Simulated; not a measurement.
## Quasiparticle gap of KSrBiWO6 (F-43m)

Aim: the quasiparticle gap of KSrBiWO6 (F-43m), starting from HSE06.

Method: HSE06, then G0W0 on it, plane waves, PAW, in the unnamed code.

## 1. Set-up

The structure is cubic, space group F-43m (No. 216). Conventional cell: a = 8.545 Å, b = 8.545 Å, c = 8.545 Å, α = 90.00°, β = 90.00°, γ = 90.00°. Nearest to K lie 12 O at 3.03 Å. Sr has 12 O at 3.03 Å nearest. Bi has 6 O at 2.34 Å nearest. W has 6 O at 1.94 Å nearest. Nearest to O lie 1 W at 1.94 Å and 1 Bi at 2.34 Å and 2 K at 3.03 Å and 2 Sr at 3.03 Å. Farther neighbours and most contacts between anions are not listed.

The cell is the Materials Project's (PBE, PBE+U or r2SCAN) relaxed one; the ions were relaxed with PBE or PBE+U in the database cell. Spin-orbit coupling is left out unless a step names it.

## 2. HSE06 levels on the mesh and at the corners of the zone

The screened hybrid is the usual rung above semilocal functionals: a quarter of exact exchange, cut off beyond a few ångström.

This step: DFT, HSE06, plane waves, PAW; PAW set soft_1.

input.yaml

```yaml
crystal:
  lattice:
    - [0.0, 4.27241772, 4.27241772]
    - [4.27241772, 0.0, 4.27241772]
    - [4.27241772, 4.27241772, 0.0]
  atoms:
    - { symbol: K, position: [0.25, 0.25, 0.25] }
    - { symbol: Sr, position: [0.75, 0.75, 0.75] }
    - { symbol: Bi, position: [0.0, 0.0, 0.0] }
    - { symbol: W, position: [0.5, 0.5, 0.5] }
    - { symbol: O, position: [0.7264775472, 0.2735224528, 0.2735224528] }
    - { symbol: O, position: [0.2735224528, 0.7264775472, 0.7264775472] }
    - { symbol: O, position: [0.7264775472, 0.7264775472, 0.2735224528] }
    - { symbol: O, position: [0.2735224528, 0.2735224528, 0.7264775472] }
    - { symbol: O, position: [0.2735224528, 0.7264775472, 0.2735224528] }
    - { symbol: O, position: [0.7264775472, 0.2735224528, 0.7264775472] }
kpoints:
  mp_grid: { grid: [4, 4, 4] }
  band_path:
    path:
      - [0.0, 0.0, 0.0]
      - [-0.5, -0.5, 0.0]
      - [-0.375, -0.375, 0.25]
      - [-0.375, 0.0, 0.375]
      - [0.0, 0.0, 0.5]
      - [-0.5, -0.25, 0.25]
    npoints: 1
hamiltonian:
  xc: hse06
  pseudopotentials: { kind: paw, paw: { folder: soft_1 } }
scf:
  occupations: { method: fixed }
  n_extra_bands: 7
output:
  eigenvalues: true
```

Command:

```sh
$ dft run input.yaml --threads 2 --pin off --max-ram 92160MiB --backend cuda --events-out ev --progress --plain --runs-dir out --devices 1 --max-vram 13GiB
```

Numbers of over 12 decimals in the logs are rounded to 6 here.

Output:

```text
scf.n_extra_bands = 7 over 42 filled bands (N_el = 84.0): the run solves 49 bands
GPUs: using 1 of 1 available (devices: 1).
Engine: dft, x86_64-unknown-linux-gnu
Pseudopotentials: kind: paw
Pseudopotential: K, paw, valence charge 9, recommended cutoff 420 eV (normal), soft_1/K.paw
Pseudopotential: Sr, paw, valence charge 10, recommended cutoff 420 eV (normal), soft_1/Sr.paw
Pseudopotential: Bi, paw, valence charge 15, recommended cutoff 420 eV (normal), soft_1/Bi.paw
Pseudopotential: W, paw, valence charge 14, recommended cutoff 420 eV (normal), soft_1/W.paw
Pseudopotential: O, paw, valence charge 6, recommended cutoff 420 eV (normal), soft_1/O.paw
Functional definition: HSE06
  parameter a = 0.25
  parameter omega = 0.11/bohr
  exchange = pbe_x - a*pbe_x_sr(omega) + a*exact_x_sr(omega)
  correlation = pbe_c
davidson cushion auto → on  (no smearing: the cushion is to keep the highest requested band from converging to the state above it; pin scf.eigensolver.cushion to override)
device memory: the entry about to start is reckoned to put 2.4 GiB on a device that reports 38.9 GiB free (of which the cap on the GPU budget leaves the run 13.0 GiB)
GPU FFT provider: cuFFT
GPU libraries: cuBLAS 13.8.2, cuFFT 12.4.0, cuSOLVER 12.3.4
Crystal: 10 atoms, lattice volume = 155.974 Å³
Basis set: ecut = 420 eV, 3071 PW (Γ)
Bands: 49, of which v1, the nominal top of the filled ones, is band 42 counted from 1 (41 counted from 0)
Symmetry: 24 space group operations
Space group: F-43m (ITA 216), of the structure as read, at distance tolerance 5.4e-5 Å
k-points: 8 of 64 (time reversal used)
Non-local potential: K, projectors of the file, l = 0: 3, l = 1: 2, l = 2: 2
Non-local potential: Sr, projectors of the file, l = 0: 3, l = 1: 2, l = 2: 2
Non-local potential: Bi, projectors of the file, l = 0: 2, l = 1: 2, l = 2: 2, l = 3: 1
Non-local potential: W, projectors of the file, l = 0: 3, l = 1: 2, l = 2: 2, l = 3: 1
Non-local potential: O, projectors of the file, l = 0: 2, l = 1: 2, l = 2: 1
PAW form: soft (Blöchl's): semilocal exchange-correlation on the pseudo side does not see the compensation charge
PAW frozen core: K, regenerated for the run's functional, and the local potential with it (the file was generated under x = pbe(κ = 0.804, μ = 0.219515), c = pbe(β = 0.066725))
PAW frozen core: Sr, regenerated for the run's functional, and the local potential with it (the file was generated under x = pbe(κ = 0.804, μ = 0.219515), c = pbe(β = 0.066725))
PAW frozen core: Bi, regenerated for the run's functional, and the local potential with it (the file was generated under x = pbe(κ = 0.804, μ = 0.219515), c = pbe(β = 0.066725))
PAW frozen core: W, regenerated for the run's functional, and the local potential with it (the file was generated under x = pbe(κ = 0.804, μ = 0.219515), c = pbe(β = 0.066725))
PAW frozen core: O, regenerated for the run's functional, and the local potential with it (the file was generated under x = pbe(κ = 0.804, μ = 0.219515), c = pbe(β = 0.066725))
PAW one-centre angular grid: K, 110 points (default); XC on 64 Gauss nodes
PAW one-centre angular grid: Sr, 110 points (default); XC on 64 Gauss nodes
PAW one-centre angular grid: Bi, 590 points (default); XC on 64 Gauss nodes
PAW one-centre angular grid: W, 590 points (default); XC on 64 Gauss nodes
PAW one-centre angular grid: O, 110 points (default); XC on 96 Gauss nodes
Initial density: superposition of atomic densities (chi_scale 0.1, normalization cell, long waves kept (reshape's long-wave potential 0.02 eV rms))
Initial wavefunctions: pseudopotential atomic-orbital guess
GPU buffer pool allocated for 91125 grid points (all kernels)
GPU transforms: local potential and band sums: pruned to the plane-wave sphere, on 45×45×45
Functional: x = pbe(κ = 0.804, μ = 0.219515), c = pbe(β = 0.066725), warm-up for x = pbe(κ = 0.804, μ = 0.219515) + 0.25 (exact − pbe) at short range (hse, ω = 0.207870 Å⁻¹), c = pbe(β = 0.066725); HSE06 as pw.x's `hse` composes it (authors' and Libxc's form: `xc: wpbeh`)
SCF iter   1: F=—  HF=-31281.404796 eV  |F-HF|=—  |Δ(HF+E_count)|=         —  Δρ=7.13e-2  dr2=1.52e1  ethr=1.00e-1  ⟨swp⟩=7.4  Hψ=1252  notcnv=0
preconditioner: auto → none  [insulator: Δε(μ)=2.819 eV  Ē_g=14.948 eV  n_scr=50 (ndim 8)  ℏωp=25.2 eV  f_vac=0.000]
SCF iter   2: F=—  HF=-31280.454692 eV  |F-HF|=—  |Δ(HF+E_count)|=   9.50e-1  Δρ=7.70e-2  dr2=1.80e1  ethr=1.81e-2  ⟨swp⟩=5.1  Hψ=1173  notcnv=0  defer=1
iter 3 solved again at ethr=1.48e-3 eV; its pass at ethr=1.81e-2 eV (dr2=1.25e0 eV) is discarded
SCF iter   3: F=—  HF=-31277.634053 eV  |F-HF|=—  |Δ(HF+E_count)|=    2.82e0  Δρ=2.41e-2  dr2=1.26e0  ethr=1.48e-3  ⟨swp⟩=3.1  Hψ=1832  notcnv=0
SCF iter   4: F=—  HF=-31277.455202 eV  |F-HF|=—  |Δ(HF+E_count)|=   1.79e-1  Δρ=7.03e-3  dr2=3.21e-2  ethr=1.48e-3  ⟨swp⟩=3.2  Hψ=938  notcnv=0
SCF iter   5: F=—  HF=-31277.475078 eV  |F-HF|=—  |Δ(HF+E_count)|=   1.99e-2  Δρ=2.83e-3  dr2=1.07e-2  ethr=3.82e-5  ⟨swp⟩=5.2  Hψ=1164  notcnv=0  defer=1
SCF iter   6: F=—  HF=-31277.477870 eV  |F-HF|=—  |Δ(HF+E_count)|=   2.79e-3  Δρ=8.47e-4  dr2=1.87e-3  ethr=1.27e-5  ⟨swp⟩=4.6  Hψ=1072  notcnv=0  defer=1
SCF iter   7: F=-31277.477711 eV  HF=-31277.477696 eV  |F-HF|=1.51e-5  |Δ(HF+E_count)|=   1.75e-4  Δρ=1.78e-4  dr2=2.27e-5  ethr=2.23e-6  ⟨swp⟩=4.1  Hψ=941  notcnv=0  defer=1
SCF 1 stopped early in 7 iterations: F = -31277.477711 eV  dr2 = 2.27e-5
  greatest PAW one-centre occupation: 1.000 electrons in one spin orbital (limit 2), on the W atom at site 3 (counted from 0), in its partial waves of l = 0
device memory: the entry about to start is reckoned to put 3.0 GiB on a device that reports 38.8 GiB free (of which the cap on the GPU budget leaves the run 13.0 GiB)
GPU FFT provider: cuFFT
GPU libraries: cuBLAS 13.8.2, cuFFT 12.4.0, cuSOLVER 12.3.4
Initial density: handed on by an earlier stage of this run
Initial wavefunctions: those handed on with the density
GPU buffer pool allocated for 91125 grid points (all kernels)
GPU transforms: local potential and band sums: pruned to the plane-wave sphere, on 45×45×45
Functional: x = pbe(κ = 0.804, μ = 0.219515) + 0.25 (exact − pbe) at short range (hse, ω = 0.207870 Å⁻¹), c = pbe(β = 0.066725); HSE06 as pw.x's `hse` composes it (authors' and Libxc's form: `xc: wpbeh`)
Exchange kernel: α = 0.2500, screened, ω = 0.2079 Å⁻¹, Wigner–Seitz truncation, v(0) = 1046.6630 eV·Å³, q-mesh 4×4×4, nearest image of the exchange supercell L = 24.17 Å, pair-density grid 24×24×24, without the augmentation charges, whose exchange is taken in its separable form by FFT convolution over the k-point mesh (sized by the pseudopotential files, 36×36×36 at the most), smooth part of the exact exchange by density-matrix convolution in up to 5.02 GiB of GPU memory as planned if the GPU has room (build and FFT work areas not counted)
Frozen-core exchange: fock
SCF iter   1: F=—  HF=-31283.274995 eV  |F-HF|=—  |Δ(HF+E_count)|=         —  Δρ=1.19e-2  dr2=3.67e-1  ethr=2.71e-7  ⟨swp⟩=9.2  Hψ=2446  notcnv=0
preconditioner: auto → none  [insulator: Δε(μ)=3.163 eV  Ē_g=16.216 eV  n_scr=50 (ndim 8)  ℏωp=25.2 eV  f_vac=0.026]
SCF iter   2: F=—  HF=-31283.184553 eV  |F-HF|=—  |Δ(HF+E_count)|=   9.04e-2  Δρ=4.17e-3  dr2=4.39e-2  ethr=2.71e-7  ⟨swp⟩=7.2  Hψ=1977  notcnv=0
SCF iter   3: F=—  HF=-31283.211269 eV  |F-HF|=—  |Δ(HF+E_count)|=   2.67e-2  Δρ=2.16e-3  dr2=9.79e-3  ethr=2.71e-7  ⟨swp⟩=7.9  Hψ=1895  notcnv=0  defer=2
SCF iter   4: F=—  HF=-31283.208617 eV  |F-HF|=—  |Δ(HF+E_count)|=   2.65e-3  Δρ=8.13e-4  dr2=1.06e-3  ethr=2.71e-7  ⟨swp⟩=5.0  Hψ=1620  notcnv=0
SCF iter   5: F=—  HF=-31283.209657 eV  |F-HF|=—  |Δ(HF+E_count)|=   1.04e-3  Δρ=5.37e-4  dr2=8.14e-4  ethr=2.71e-7  ⟨swp⟩=5.2  Hψ=1289  notcnv=0
SCF iter   6: F=—  HF=-31283.209493 eV  |F-HF|=—  |Δ(HF+E_count)|=   1.64e-4  Δρ=1.96e-4  dr2=1.46e-4  ethr=2.71e-7  ⟨swp⟩=4.0  Hψ=997  notcnv=0
SCF iter   7: F=-31283.209462 eV  HF=-31283.209464 eV  |F-HF|=2.09e-6  |Δ(HF+E_count)|=   2.91e-5  Δρ=3.20e-5  dr2=1.00e-5  ethr=1.49e-7  ⟨swp⟩=4.0  Hψ=953  notcnv=0
SCF 2 stopped early in 7 iterations: F = -31283.209462 eV  dr2 = 1.00e-5
hybrid outer 1: dexx = +4.011e-2 eV, tail = 8.89e-5 eV
GPU FFT provider: cuFFT
GPU libraries: cuBLAS 13.8.2, cuFFT 12.4.0, cuSOLVER 12.3.4
GPU buffer pool allocated for 91125 grid points (all kernels)
GPU transforms: local potential and band sums: pruned to the plane-wave sphere, on 45×45×45
Exchange kernel: α = 0.2500, screened, ω = 0.2079 Å⁻¹, Wigner–Seitz truncation, v(0) = 1046.6630 eV·Å³, q-mesh 4×4×4, nearest image of the exchange supercell L = 24.17 Å, pair-density grid 24×24×24, without the augmentation charges, whose exchange is taken in its separable form by FFT convolution over the k-point mesh (sized by the pseudopotential files, 36×36×36 at the most), smooth part of the exact exchange by density-matrix convolution in up to 5.02 GiB of GPU memory as planned if the GPU has room (build and FFT work areas not counted)
Frozen-core exchange: fock
SCF iter   1: F=—  HF=-31283.208950 eV  |F-HF|=—  |Δ(HF+E_count)|=         —  Δρ=1.23e-4  dr2=1.87e-5  ethr=5.29e-7  ⟨swp⟩=4.8  Hψ=957  notcnv=0
preconditioner: auto → none  [insulator: Δε(μ)=2.965 eV  Ē_g=16.087 eV  n_scr=50 (ndim 8)  ℏωp=25.2 eV  f_vac=0.029]
iter 2 solved again at ethr=5.03e-10 eV; its pass at ethr=2.10e-8 eV (dr2=4.22e-7 eV) is discarded
SCF iter   2: F=—  HF=-31283.208946 eV  |F-HF|=—  |Δ(HF+E_count)|=   4.68e-6  Δρ=2.45e-5  dr2=6.98e-7  ethr=5.03e-10  ⟨swp⟩=4.2  Hψ=2073  notcnv=0
SCF iter   3: F=—  HF=-31283.208947 eV  |F-HF|=—  |Δ(HF+E_count)|=   1.83e-6  Δρ=1.39e-5  dr2=2.61e-7  ethr=5.03e-10  ⟨swp⟩=6.4  Hψ=1296  notcnv=0
SCF iter   4: F=-31283.208947 eV  HF=-31283.208947 eV  |F-HF|=1.86e-8  |Δ(HF+E_count)|=   7.21e-8  Δρ=2.99e-6  dr2=2.68e-8  ethr=2.90e-10  ⟨swp⟩=4.4  Hψ=1059  notcnv=0
SCF 3 converged in 4 iterations: F = -31283.208947 eV  dr2 = 2.68e-8
hybrid outer 2: dexx = +2.048e-6 eV, tail = 7.75e-8 eV, Δε = 4.70e-3 eV (about 1.54e-4 eV left of the loop's levels)
the search or the solves at the SCF's close seem to have found levels that the self-consistency loop had missed (the run counts 1). By its estimate they hold under 1e-12 electrons; where the run keeps them, the occupations were computed again with them
device memory: the entry about to start is reckoned to put 1.3 GiB on a device that reports 49.2 GiB free (of which the cap on the GPU budget leaves the run 13.0 GiB)
NSCF: frozen V_eff on 6 k-points
hybrid SCF converged: 2 outer / 11 inner (+7 warm-up), last move |dexx| = 2.05e-6 eV, tail = 7.75e-8 eV
Stability not checked: this state was not tested for a lower state beside it, because the functional holds exact exchange (a hybrid, or Hartree-Fock), whose exchange loop this test does not read (fock_operator; see scf.lower_state_search)
Free energy (F): -31283.208947 eV
Frozen-core exchange: fock
Harris-Foulkes:  -31283.208947 eV  (|F-HF|=1.86e-8)
Internal energy: -31283.208947 eV  (E = F + TS)
E sigma→0 (E₀):  -31283.208947 eV
Fermi energy:    7.846539 eV
--- Per-component energies (eV) ---
  E_band       = -692.240151
  E_kinetic    = 2161.336340
  E_local      = -5770.056222  (includes V_loc(G=0)·N_el)
  E_nonlocal   = 935.372935
  E_hartree    = 2075.988729
  E_xc         = -927.942872
  E_vxc        = -980.080340  (∫ρ·V_xc dr)
  E_exx        = -238.023767  (= α·E_x^exact, valence–valence)
  E_paw        = -23682.716350  (= ΣΔE_a)
  E_vpaw       = -714.750818  (= ΣTr[D̂ρ^β])
  E_aug_tail   = 0.004778  (compensation charges beyond the density's cutoff)
  E_ewald      = -5833.727384
  E_core_change = -3.445133  (= ΣΔE_core)
  E_smearing   = -0.000000  (= −TS)
  E_closure    = 0.000000  (closes the sum)
  Σ components = -31283.208947   (vs F -31283.208947, Δ=-3.64e-12)
--- Band table (eV; the first three rows and the last of 8) ---
  k-point 0: bands = [... 38 lower, 5.7817, 6.5999, 6.5999, 6.5999, 11.2447, 11.2447, 11.2447, 13.0184, ... 3 higher]
  k-point 1: bands = [... 38 lower, 6.3412, 6.3412, 6.4771, 7.0979, 11.0665, 11.3547, 11.3547, 12.9588, ... 3 higher]
  k-point 2: bands = [... 38 lower, 6.0024, 6.0024, 6.3103, 7.8465, 10.8104, 11.3386, 11.3386, 12.9419, ... 3 higher]
  k-point 7: bands = [... 38 lower, 5.8118, 6.1998, 6.2672, 6.7543, 11.4238, 11.4397, 12.0592, 12.8544, ... 3 higher]
```

The job ended after 39 s (1 × NVIDIA H100 80GB HBM3 (shared by 6 runs) with 2 threads of AMD EPYC 7R13 (Zen 3), shared host; peak memory 1.4 GiB).

This step gave:

| Quantity | Value |
| --- | --- |
| gap | 2.964 eV |
| valence top at | L |
| conduction bottom at | L |
| least direct gap | 2.964 eV |
| exact-exchange fraction | 0.25 |

The gap is direct, at (0.000, 0.000, 0.500).

(Continued in part 2 of 2.)

[Paths, hosts, dates, memory and timing lines, banners, echoed tables and standing remarks are left out of the program output.]

[Logs are printed without paths, hosts, clocks, repeated set-up lines and the standing remarks that a program may print on its own settings, such as how far it seeks lower states.]

[Runs of the session that timed out or met a known fault of the program may be left out.]

[Cells called generated may have been cut or substituted from an entry of the Crystallography Open Database or the Materials Project.]

[Hosts, paths, dates, database ids (printed as entryN), source tags and the programs' standing remarks are cut or masked in the printed files.]
